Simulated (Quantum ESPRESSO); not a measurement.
# SiC (Moissanite 3C): what a setting does to the phonons, part 7 of 8

Aim: how the phonons of SiC (Moissanite 3C) move with one setting, and at what cost.

Quantum ESPRESSO 7.5; DFT LDA, scalar-relativistic, plane waves, PseudoDojo norm-conserving pseudopotentials.

So far. Step 43 (Zone-centre response, ecutrho 984 Ry): The highest optical mode without the LO-TO term lies at 798.3 cm⁻¹, +0.0 from the run before. Step 44 (The series together: ecutrho/ecutwfc): The optical modes lie up to 0.0 cm⁻¹ from the reference run of the series, and 0.00 cm⁻¹ in the run next to it. These are the frequencies of ph.x before the sum rule. The relaxed cell has a = 4.325 Å (conventional setting).

## (52) Linear response at Γ, conv_thr 1e-10 Ry

It starts from a fresh copy of the ground state of step 51.

Input file ph.in:

```
phonons
&INPUTPH
  prefix = 'x'
  outdir = './tmp'
  fildyn = 's.dyn'
  tr2_ph = 1.0d-18
  epsil  = .true.
/
0.000000000000 0.000000000000 0.000000000000
```

Command:

```bash
> OMP_NUM_THREADS=1 mpirun -n 4 ph.x -nk 4 -in ph.in > ph.out
```

The log of the run:

```text
[banners, grids, parts of the stress and lines that vanish by symmetry left out]
[banner, memory and clock lines left out]
Program PHONON v.7.5

[...]
Exchange-correlation= PW
                           (   1   4   0   0   0   0   0)
[...]
kinetic-energy cut-off    =      82.0000  Ry
     charge density cut-off    =     328.0000  Ry
     convergence threshold     =      1.0E-18
[...]
Exchange-correlation= PW
                           (   1   4   0   0   0   0   0)
[...]
q = (   0.0000000   0.0000000   0.0000000 )
     25 Sym.Ops. (with q -> -q+G )
     G cutoff =  277.5253  (  13731 G-vectors)     FFT grid: ( 36, 36, 36)
     number of k points=    72
[...]
Mode symmetry, T_d (-43m)  point group:
[...]
Dielectric constant
[...]
End of electric fields calculation
          Dielectric constant in cartesian axis
          (       6.878381811      -0.000000000       0.000000000 )
[...]
Ey  (       -0.00000        2.72210        0.00000 )
      Ez  (        0.00000        0.00000        2.72210 )
           atom    2  C     Mean Z*:       -2.72355
      Ex  (       -2.72355        0.00000       -0.00000 )
      Ey  (        0.00000       -2.72355        0.00000 )
      Ez  (        0.00000        0.00000       -2.72355 )
          Effective charges Sum: Mean:       -0.00145
[...]
Effective charges (d Force / dE) in cartesian axis with asr applied:
           atom    1  Si    Mean Z*:        2.72283
[...]
atom    2  C     Mean Z*:       -2.72283
[...]
q = (    0.000000000   0.000000000   0.000000000 )
[...]
freq (    1) =      -0.033350 [THz] =      -1.112429 [cm-1]
     freq (    2) =      -0.033350 [THz] =      -1.112429 [cm-1]
     freq (    3) =      -0.033350 [THz] =      -1.112429 [cm-1]
     freq (    4) =      23.933136 [THz] =     798.323485 [cm-1]
     freq (    5) =      23.933136 [THz] =     798.323485 [cm-1]
     freq (    6) =      23.933136 [THz] =     798.323485 [cm-1]
[...]
Mode symmetry, T_d (-43m)  point group:
     freq (   1-   3) =         -1.1  [cm-1]   --> T_2  G_15 P_4   I+R
     freq (   4-   6) =        798.3  [cm-1]   --> T_2  G_15 P_4   I+R
```

It took 28 s on 4 MPI ranks of Intel Xeon 6975P-C (Granite Rapids), shared host; 1.9 min of CPU time.

The highest optical mode without the LO-TO term lies at 798.3 cm⁻¹, -0.1 from the run before; 21 response iterations.

## (53) Self-consistent run for the response, conv_thr 1e-12 Ry

Input file scf.in:

```
&CONTROL
  calculation = 'scf'
  prefix      = 'x'
  outdir      = './tmp'
  pseudo_dir  = './pseudo'
  tprnfor     = .true.
  tstress     = .true.
/
&SYSTEM
  ibrav       = 0
  nat         = 2
  ntyp        = 2
  ecutwfc     = 82.0
  occupations = 'fixed'
  nbnd        = 6
/
&ELECTRONS
  conv_thr         = 1.0d-12
  mixing_beta      = 0.7
  electron_maxstep = 100
/
ATOMIC_SPECIES
 Si     28.0850  Si.upf
 C      12.0110  C.upf
CELL_PARAMETERS angstrom
    -2.162620712    0.000000000    2.162620712
     0.000000000    2.162620712    2.162620712
    -2.162620712    2.162620712    0.000000000
ATOMIC_POSITIONS crystal
 Si     0.000000000   0.000000000   0.000000000
 C      0.250000000   0.250000000   0.250000000
K_POINTS automatic
 12 12 12 0 0 0
```

Command:

```bash
> OMP_NUM_THREADS=1 mpirun -n 4 pw.x -nk 4 -in scf.in > scf.out
```

The log of the run:

```text
[banners, grids, parts of the stress and lines that vanish by symmetry left out]
[banner, memory and clock lines left out]
Program PWSCF v.7.5

[...]
kinetic-energy cutoff     =      82.0000  Ry
     charge density cutoff     =     328.0000  Ry
     scf convergence threshold =      1.0E-12
[...]
Exchange-correlation= SLA  PW   NOGX NOGC
                           (   1   4   0   0   0   0   0)
[...]
24 Sym. Ops. (no inversion) found
[...]
number of k points=    72
[...]
c_bands:  1 eigenvalues not converged
[...]
End of self-consistent calculation
[...]
highest occupied, lowest unoccupied level (ev):     9.5377   10.8482
!    total energy              =     -20.63379392 Ry
[...]
convergence has been achieved in  13 iterations
[...]
atom    1 type  1   force =     0.00000000    0.00000000    0.00000000
     atom    2 type  2   force =     0.00000000    0.00000000    0.00000000
     Total force =     0.000000     Total SCF correction =     0.000000
[...]
total   stress  (Ry/bohr**3)                   (kbar)     P=       -0.16
[...]
XML data file, charge density, pseudopotentials, collected wavefunctions
```

Elapsed: 4.2 s, on 4 MPI ranks; 16 s of CPU time.

## (54) Zone-centre response, conv_thr 1e-12 Ry

It starts from a fresh copy of the ground state of step 53.

ph.in is that of step 52.

Command:

```bash
> OMP_NUM_THREADS=1 mpirun -n 4 ph.x -nk 4 -in ph.in > ph.out
```

The log of the run:

```text
[banners, grids, parts of the stress and lines that vanish by symmetry left out]
[banner, memory and clock lines left out]
Program PHONON v.7.5

[...]
Exchange-correlation= PW
                           (   1   4   0   0   0   0   0)
[...]
kinetic-energy cut-off    =      82.0000  Ry
     charge density cut-off    =     328.0000  Ry
     convergence threshold     =      1.0E-18
[...]
Exchange-correlation= PW
                           (   1   4   0   0   0   0   0)
[...]
q = (   0.0000000   0.0000000   0.0000000 )
     25 Sym.Ops. (with q -> -q+G )
     G cutoff =  277.5253  (  13731 G-vectors)     FFT grid: ( 36, 36, 36)
     number of k points=    72
[...]
Mode symmetry, T_d (-43m)  point group:
[...]
Dielectric constant
[...]
End of electric fields calculation
          Dielectric constant in cartesian axis
          (       6.878381810       0.000000000       0.000000000 )
[...]
Ey  (        0.00000        2.72210        0.00000 )
      Ez  (       -0.00000        0.00000        2.72210 )
           atom    2  C     Mean Z*:       -2.72355
      Ex  (       -2.72355       -0.00000        0.00000 )
      Ey  (       -0.00000       -2.72355        0.00000 )
      Ez  (        0.00000        0.00000       -2.72355 )
          Effective charges Sum: Mean:       -0.00145
[...]
Effective charges (d Force / dE) in cartesian axis with asr applied:
           atom    1  Si    Mean Z*:        2.72283
[...]
atom    2  C     Mean Z*:       -2.72283
[...]
q = (    0.000000000   0.000000000   0.000000000 )
[...]
freq (    1) =      -0.033348 [THz] =      -1.112359 [cm-1]
     freq (    2) =      -0.033348 [THz] =      -1.112359 [cm-1]
     freq (    3) =      -0.033348 [THz] =      -1.112359 [cm-1]
     freq (    4) =      23.933136 [THz] =     798.323485 [cm-1]
     freq (    5) =      23.933136 [THz] =     798.323485 [cm-1]
     freq (    6) =      23.933136 [THz] =     798.323485 [cm-1]
[...]
Mode symmetry, T_d (-43m)  point group:
     freq (   1-   3) =         -1.1  [cm-1]   --> T_2  G_15 P_4   I+R
     freq (   4-   6) =        798.3  [cm-1]   --> T_2  G_15 P_4   I+R
```

Elapsed: 28 s, on 4 MPI ranks.

The highest optical mode without the LO-TO term lies at 798.3 cm⁻¹, +0.0 from the run before; 21 response iterations.

## (55) The series together: conv_thr

No sum rule. Series, by row:

| conv_thr (Ry) | mode 1 (cm⁻¹) | mode 2 (cm⁻¹) | mode 3 (cm⁻¹) | mode 4 (cm⁻¹) | mode 5 (cm⁻¹) | mode 6 (cm⁻¹) | mean ε∞ | pressure (GPa) | CPU time (s) |
| --- | --- | --- | --- | --- | --- | --- | --- | --- | --- |
| 1.00e-4 | 128.5 | 128.5 | 128.5 | 826.8 | 826.8 | 826.8 | 6.865 | 0.45 | 116.5 |
| 1.00e-6 | -46.32 | -46.32 | -46.32 | 795.1 | 795.1 | 795.1 | 6.882 | -0.08 | 127.2 |
| 1.00e-8 | 8.77 | 8.77 | 8.77 | 798.5 | 798.5 | 798.5 | 6.878 | -0.01 | 130.9 |
| 1.00e-10 | -1.11 | -1.11 | -1.11 | 798.3 | 798.3 | 798.3 | 6.878 | -0.02 | 128 |
| 1.00e-12 | -1.11 | -1.11 | -1.11 | 798.3 | 798.3 | 798.3 | 6.878 | -0.02 | 126.8 |

Shifts of the modes along the series. The frequency less that of the tightest run, optical mode 1 by log10 conv_thr:

| log10 conv_thr | frequency less that of the tightest run, optical mode 1 (cm⁻¹) |
| --- | --- |
| -12.00 | 0 |
| -10.00 | 0 |
| -8.00 | 0.13 |
| -6.00 | -3.2 |
| -4.00 | 28.5 |

The optical modes lie up to 28.5 cm⁻¹ from the reference run of the series, and 0.00 cm⁻¹ in the run next to it. These are the frequencies of ph.x before the sum rule.

## (56) Zone-centre response, tr2_ph 1e-08

tr2_ph bounds the squared change of the induced potential; errors in the frequencies go with its root.

It starts from a fresh copy of the ground state of step 53.

Edit ph.in of step 54 so:

```diff
@@ -5,3 +5,3 @@
   fildyn = 's.dyn'
-  tr2_ph = 1.0d-18
+  tr2_ph = 1.0d-08
   epsil  = .true.
```

The log of the run:

```text
[banners, grids, parts of the stress and lines that vanish by symmetry left out]
[banner, memory and clock lines left out]
Program PHONON v.7.5

[...]
Exchange-correlation= PW
                           (   1   4   0   0   0   0   0)
[...]
kinetic-energy cut-off    =      82.0000  Ry
     charge density cut-off    =     328.0000  Ry
     convergence threshold     =      1.0E-08
[...]
Exchange-correlation= PW
                           (   1   4   0   0   0   0   0)
[...]
q = (   0.0000000   0.0000000   0.0000000 )
     25 Sym.Ops. (with q -> -q+G )
     G cutoff =  277.5253  (  13731 G-vectors)     FFT grid: ( 36, 36, 36)
     number of k points=    72
[...]
Mode symmetry, T_d (-43m)  point group:
[...]
Dielectric constant
[...]
End of electric fields calculation
          Dielectric constant in cartesian axis
          (       6.898829475       0.000000000      -0.000000000 )
[...]
Ey  (        0.00000        2.68441       -0.00000 )
      Ez  (        0.00000       -0.00000        2.68441 )
           atom    2  C     Mean Z*:       -2.57786
      Ex  (       -2.57786        0.00000       -0.00000 )
      Ey  (        0.00000       -2.57786       -0.00000 )
      Ez  (       -0.00000       -0.00000       -2.57786 )
          Effective charges Sum: Mean:        0.10656
[...]
Effective charges (d Force / dE) in cartesian axis with asr applied:
           atom    1  Si    Mean Z*:        2.63114
[...]
atom    2  C     Mean Z*:       -2.63114
[...]
q = (    0.000000000   0.000000000   0.000000000 )
[...]
freq (    1) =       5.898579 [THz] =     196.755431 [cm-1]
     freq (    2) =       5.898579 [THz] =     196.755431 [cm-1]
     freq (    3) =       5.898579 [THz] =     196.755431 [cm-1]
     freq (    4) =      26.964842 [THz] =     899.450311 [cm-1]
     freq (    5) =      26.964842 [THz] =     899.450311 [cm-1]
     freq (    6) =      26.964842 [THz] =     899.450311 [cm-1]
[...]
Mode symmetry, T_d (-43m)  point group:
     freq (   1-   3) =        196.8  [cm-1]   --> T_2  G_15 P_4   I+R
     freq (   4-   6) =        899.5  [cm-1]   --> T_2  G_15 P_4   I+R
```

It took 8.8 s on 4 MPI ranks.

## (57) Zone-centre response, tr2_ph 1e-10

It starts from a fresh copy of the ground state of step 53.

Edit ph.in of step 56 so:

```diff
@@ -5,3 +5,3 @@
   fildyn = 's.dyn'
-  tr2_ph = 1.0d-08
+  tr2_ph = 1.0d-10
   epsil  = .true.
```

The log of the run:

```text
[banners, grids, parts of the stress and lines that vanish by symmetry left out]
[banner, memory and clock lines left out]
Program PHONON v.7.5

[...]
Exchange-correlation= PW
                           (   1   4   0   0   0   0   0)
[...]
kinetic-energy cut-off    =      82.0000  Ry
     charge density cut-off    =     328.0000  Ry
     convergence threshold     =      1.0E-10
[...]
Exchange-correlation= PW
                           (   1   4   0   0   0   0   0)
[...]
q = (   0.0000000   0.0000000   0.0000000 )
     25 Sym.Ops. (with q -> -q+G )
     G cutoff =  277.5253  (  13731 G-vectors)     FFT grid: ( 36, 36, 36)
     number of k points=    72
[...]
Mode symmetry, T_d (-43m)  point group:
[...]
Dielectric constant
[...]
End of electric fields calculation
          Dielectric constant in cartesian axis
          (       6.888003268       0.000000000      -0.000000000 )
[...]
Ey  (        0.00000        2.71741       -0.00000 )
      Ez  (        0.00000       -0.00000        2.71741 )
           atom    2  C     Mean Z*:       -2.74898
      Ex  (       -2.74898       -0.00000        0.00000 )
      Ey  (       -0.00000       -2.74898       -0.00000 )
      Ez  (        0.00000       -0.00000       -2.74898 )
          Effective charges Sum: Mean:       -0.03157
[...]
Effective charges (d Force / dE) in cartesian axis with asr applied:
           atom    1  Si    Mean Z*:        2.73319
[...]
atom    2  C     Mean Z*:       -2.73319
[...]
q = (    0.000000000   0.000000000   0.000000000 )
[...]
freq (    1) =      -3.479604 [THz] =    -116.067094 [cm-1]
     freq (    2) =      -3.479604 [THz] =    -116.067094 [cm-1]
     freq (    3) =      -3.479604 [THz] =    -116.067094 [cm-1]
     freq (    4) =      23.307571 [THz] =     777.456877 [cm-1]
     freq (    5) =      23.307571 [THz] =     777.456877 [cm-1]
     freq (    6) =      23.307571 [THz] =     777.456877 [cm-1]
[...]
Mode symmetry, T_d (-43m)  point group:
     freq (   1-   3) =       -116.1  [cm-1]   --> T_2  G_15 P_4   I+R
     freq (   4-   6) =        777.5  [cm-1]   --> T_2  G_15 P_4   I+R
```

Elapsed: 15 s, on 4 MPI ranks.

## (58) Linear response at Γ, tr2_ph 1e-12

It starts from a fresh copy of the ground state of step 53.

Edit ph.in of step 57 so:

```diff
@@ -5,3 +5,3 @@
   fildyn = 's.dyn'
-  tr2_ph = 1.0d-10
+  tr2_ph = 1.0d-12
   epsil  = .true.
```

The log of the run:

```text
[banners, grids, parts of the stress and lines that vanish by symmetry left out]
[banner, memory and clock lines left out]
Program PHONON v.7.5

[...]
Exchange-correlation= PW
                           (   1   4   0   0   0   0   0)
[...]
kinetic-energy cut-off    =      82.0000  Ry
     charge density cut-off    =     328.0000  Ry
     convergence threshold     =      1.0E-12
[...]
Exchange-correlation= PW
                           (   1   4   0   0   0   0   0)
[...]
q = (   0.0000000   0.0000000   0.0000000 )
     25 Sym.Ops. (with q -> -q+G )
     G cutoff =  277.5253  (  13731 G-vectors)     FFT grid: ( 36, 36, 36)
     number of k points=    72
[...]
Mode symmetry, T_d (-43m)  point group:
[...]
Dielectric constant
[...]
End of electric fields calculation
          Dielectric constant in cartesian axis
          (       6.878284615       0.000000000      -0.000000000 )
[...]
Ey  (       -0.00000        2.72189       -0.00000 )
      Ez  (        0.00000        0.00000        2.72189 )
           atom    2  C     Mean Z*:       -2.72340
      Ex  (       -2.72340        0.00000       -0.00000 )
      Ey  (       -0.00000       -2.72340       -0.00000 )
      Ez  (        0.00000       -0.00000       -2.72340 )
          Effective charges Sum: Mean:       -0.00151
[...]
Effective charges (d Force / dE) in cartesian axis with asr applied:
           atom    1  Si    Mean Z*:        2.72265
[...]
atom    2  C     Mean Z*:       -2.72265
[...]
q = (    0.000000000   0.000000000   0.000000000 )
[...]
freq (    1) =      -0.575733 [THz] =     -19.204397 [cm-1]
     freq (    2) =      -0.575733 [THz] =     -19.204397 [cm-1]
     freq (    3) =      -0.575733 [THz] =     -19.204397 [cm-1]
     freq (    4) =      23.923411 [THz] =     797.999110 [cm-1]
     freq (    5) =      23.923411 [THz] =     797.999110 [cm-1]
     freq (    6) =      23.923411 [THz] =     797.999110 [cm-1]
[...]
Mode symmetry, T_d (-43m)  point group:
     freq (   1-   3) =        -19.2  [cm-1]   --> T_2  G_15 P_4   I+R
     freq (   4-   6) =        798.0  [cm-1]   --> T_2  G_15 P_4   I+R
```

Elapsed: 17 s, on 4 MPI ranks; 67 s of CPU time.

## (59) Zone-centre response, tr2_ph 1e-14

It starts from a fresh copy of the ground state of step 53.

Edit ph.in of step 58 so:

```diff
@@ -5,3 +5,3 @@
   fildyn = 's.dyn'
-  tr2_ph = 1.0d-12
+  tr2_ph = 1.0d-14
   epsil  = .true.
```

The log of the run:

```text
[banners, grids, parts of the stress and lines that vanish by symmetry left out]
[banner, memory and clock lines left out]
Program PHONON v.7.5

[...]
Exchange-correlation= PW
                           (   1   4   0   0   0   0   0)
[...]
kinetic-energy cut-off    =      82.0000  Ry
     charge density cut-off    =     328.0000  Ry
     convergence threshold     =      1.0E-14
[...]
Exchange-correlation= PW
                           (   1   4   0   0   0   0   0)
[...]
q = (   0.0000000   0.0000000   0.0000000 )
     25 Sym.Ops. (with q -> -q+G )
     G cutoff =  277.5253  (  13731 G-vectors)     FFT grid: ( 36, 36, 36)
     number of k points=    72
[...]
Mode symmetry, T_d (-43m)  point group:
[...]
Dielectric constant
[...]
End of electric fields calculation
          Dielectric constant in cartesian axis
          (       6.878329122       0.000000000       0.000000000 )
[...]
Ey  (       -0.00000        2.72211        0.00000 )
      Ez  (        0.00000        0.00000        2.72211 )
           atom    2  C     Mean Z*:       -2.72345
      Ex  (       -2.72345        0.00000       -0.00000 )
      Ey  (       -0.00000       -2.72345       -0.00000 )
      Ez  (        0.00000       -0.00000       -2.72345 )
          Effective charges Sum: Mean:       -0.00134
[...]
Effective charges (d Force / dE) in cartesian axis with asr applied:
           atom    1  Si    Mean Z*:        2.72278
[...]
atom    2  C     Mean Z*:       -2.72278
[...]
q = (    0.000000000   0.000000000   0.000000000 )
[...]
freq (    1) =       0.230832 [THz] =       7.699730 [cm-1]
     freq (    2) =       0.230832 [THz] =       7.699730 [cm-1]
     freq (    3) =       0.230832 [THz] =       7.699730 [cm-1]
     freq (    4) =      23.932317 [THz] =     798.296163 [cm-1]
     freq (    5) =      23.932317 [THz] =     798.296163 [cm-1]
     freq (    6) =      23.932317 [THz] =     798.296163 [cm-1]
[...]
Mode symmetry, T_d (-43m)  point group:
     freq (   1-   3) =          7.7  [cm-1]   --> T_2  G_15 P_4   I+R
     freq (   4-   6) =        798.3  [cm-1]   --> T_2  G_15 P_4   I+R
```

It took 23 s on 4 MPI ranks; 90 s of CPU time.

## (60) Linear response at Γ, tr2_ph 1e-16

It starts from a fresh copy of the ground state of step 53.

Edit ph.in of step 59 so:

```diff
@@ -5,3 +5,3 @@
   fildyn = 's.dyn'
-  tr2_ph = 1.0d-14
+  tr2_ph = 1.0d-16
   epsil  = .true.
```

The log of the run:

```text
[banners, grids, parts of the stress and lines that vanish by symmetry left out]
[banner, memory and clock lines left out]
Program PHONON v.7.5

[...]
Exchange-correlation= PW
                           (   1   4   0   0   0   0   0)
[...]
kinetic-energy cut-off    =      82.0000  Ry
     charge density cut-off    =     328.0000  Ry
     convergence threshold     =      1.0E-16
[...]
Exchange-correlation= PW
                           (   1   4   0   0   0   0   0)
[...]
q = (   0.0000000   0.0000000   0.0000000 )
     25 Sym.Ops. (with q -> -q+G )
     G cutoff =  277.5253  (  13731 G-vectors)     FFT grid: ( 36, 36, 36)
     number of k points=    72
[...]
Mode symmetry, T_d (-43m)  point group:
[...]
Dielectric constant
[...]
End of electric fields calculation
          Dielectric constant in cartesian axis
          (       6.878374482      -0.000000000      -0.000000000 )
[...]
Ey  (        0.00000        2.72211       -0.00000 )
      Ez  (       -0.00000       -0.00000        2.72211 )
           atom    2  C     Mean Z*:       -2.72354
      Ex  (       -2.72354        0.00000       -0.00000 )
      Ey  (        0.00000       -2.72354        0.00000 )
      Ez  (        0.00000        0.00000       -2.72354 )
          Effective charges Sum: Mean:       -0.00143
[...]
Effective charges (d Force / dE) in cartesian axis with asr applied:
           atom    1  Si    Mean Z*:        2.72282
[...]
atom    2  C     Mean Z*:       -2.72282
[...]
q = (    0.000000000   0.000000000   0.000000000 )
[...]
freq (    1) =      -0.027092 [THz] =      -0.903698 [cm-1]
     freq (    2) =      -0.027092 [THz] =      -0.903698 [cm-1]
     freq (    3) =      -0.027092 [THz] =      -0.903698 [cm-1]
     freq (    4) =      23.933116 [THz] =     798.322823 [cm-1]
     freq (    5) =      23.933116 [THz] =     798.322823 [cm-1]
     freq (    6) =      23.933116 [THz] =     798.322823 [cm-1]
[...]
Mode symmetry, T_d (-43m)  point group:
     freq (   1-   3) =         -0.9  [cm-1]   --> T_2  G_15 P_4   I+R
     freq (   4-   6) =        798.3  [cm-1]   --> T_2  G_15 P_4   I+R
```

Wall time 24 s (4 MPI ranks); 94 s of CPU time.

The highest optical mode without the LO-TO term lies at 798.3 cm⁻¹, +0.0 from the run before; 18 response iterations.

[end of part 7 of 8]

[Host names and launcher messages were left out of these logs when they were recorded.]

[Logs are printed without paths, hosts, clocks, repeated set-up lines and the standing remarks that a program may print on its own settings, such as how far it seeks lower states.]

[Hosts, paths, dates, database ids (printed as entryN), source tags and the programs' standing remarks are cut or masked in the printed files.]
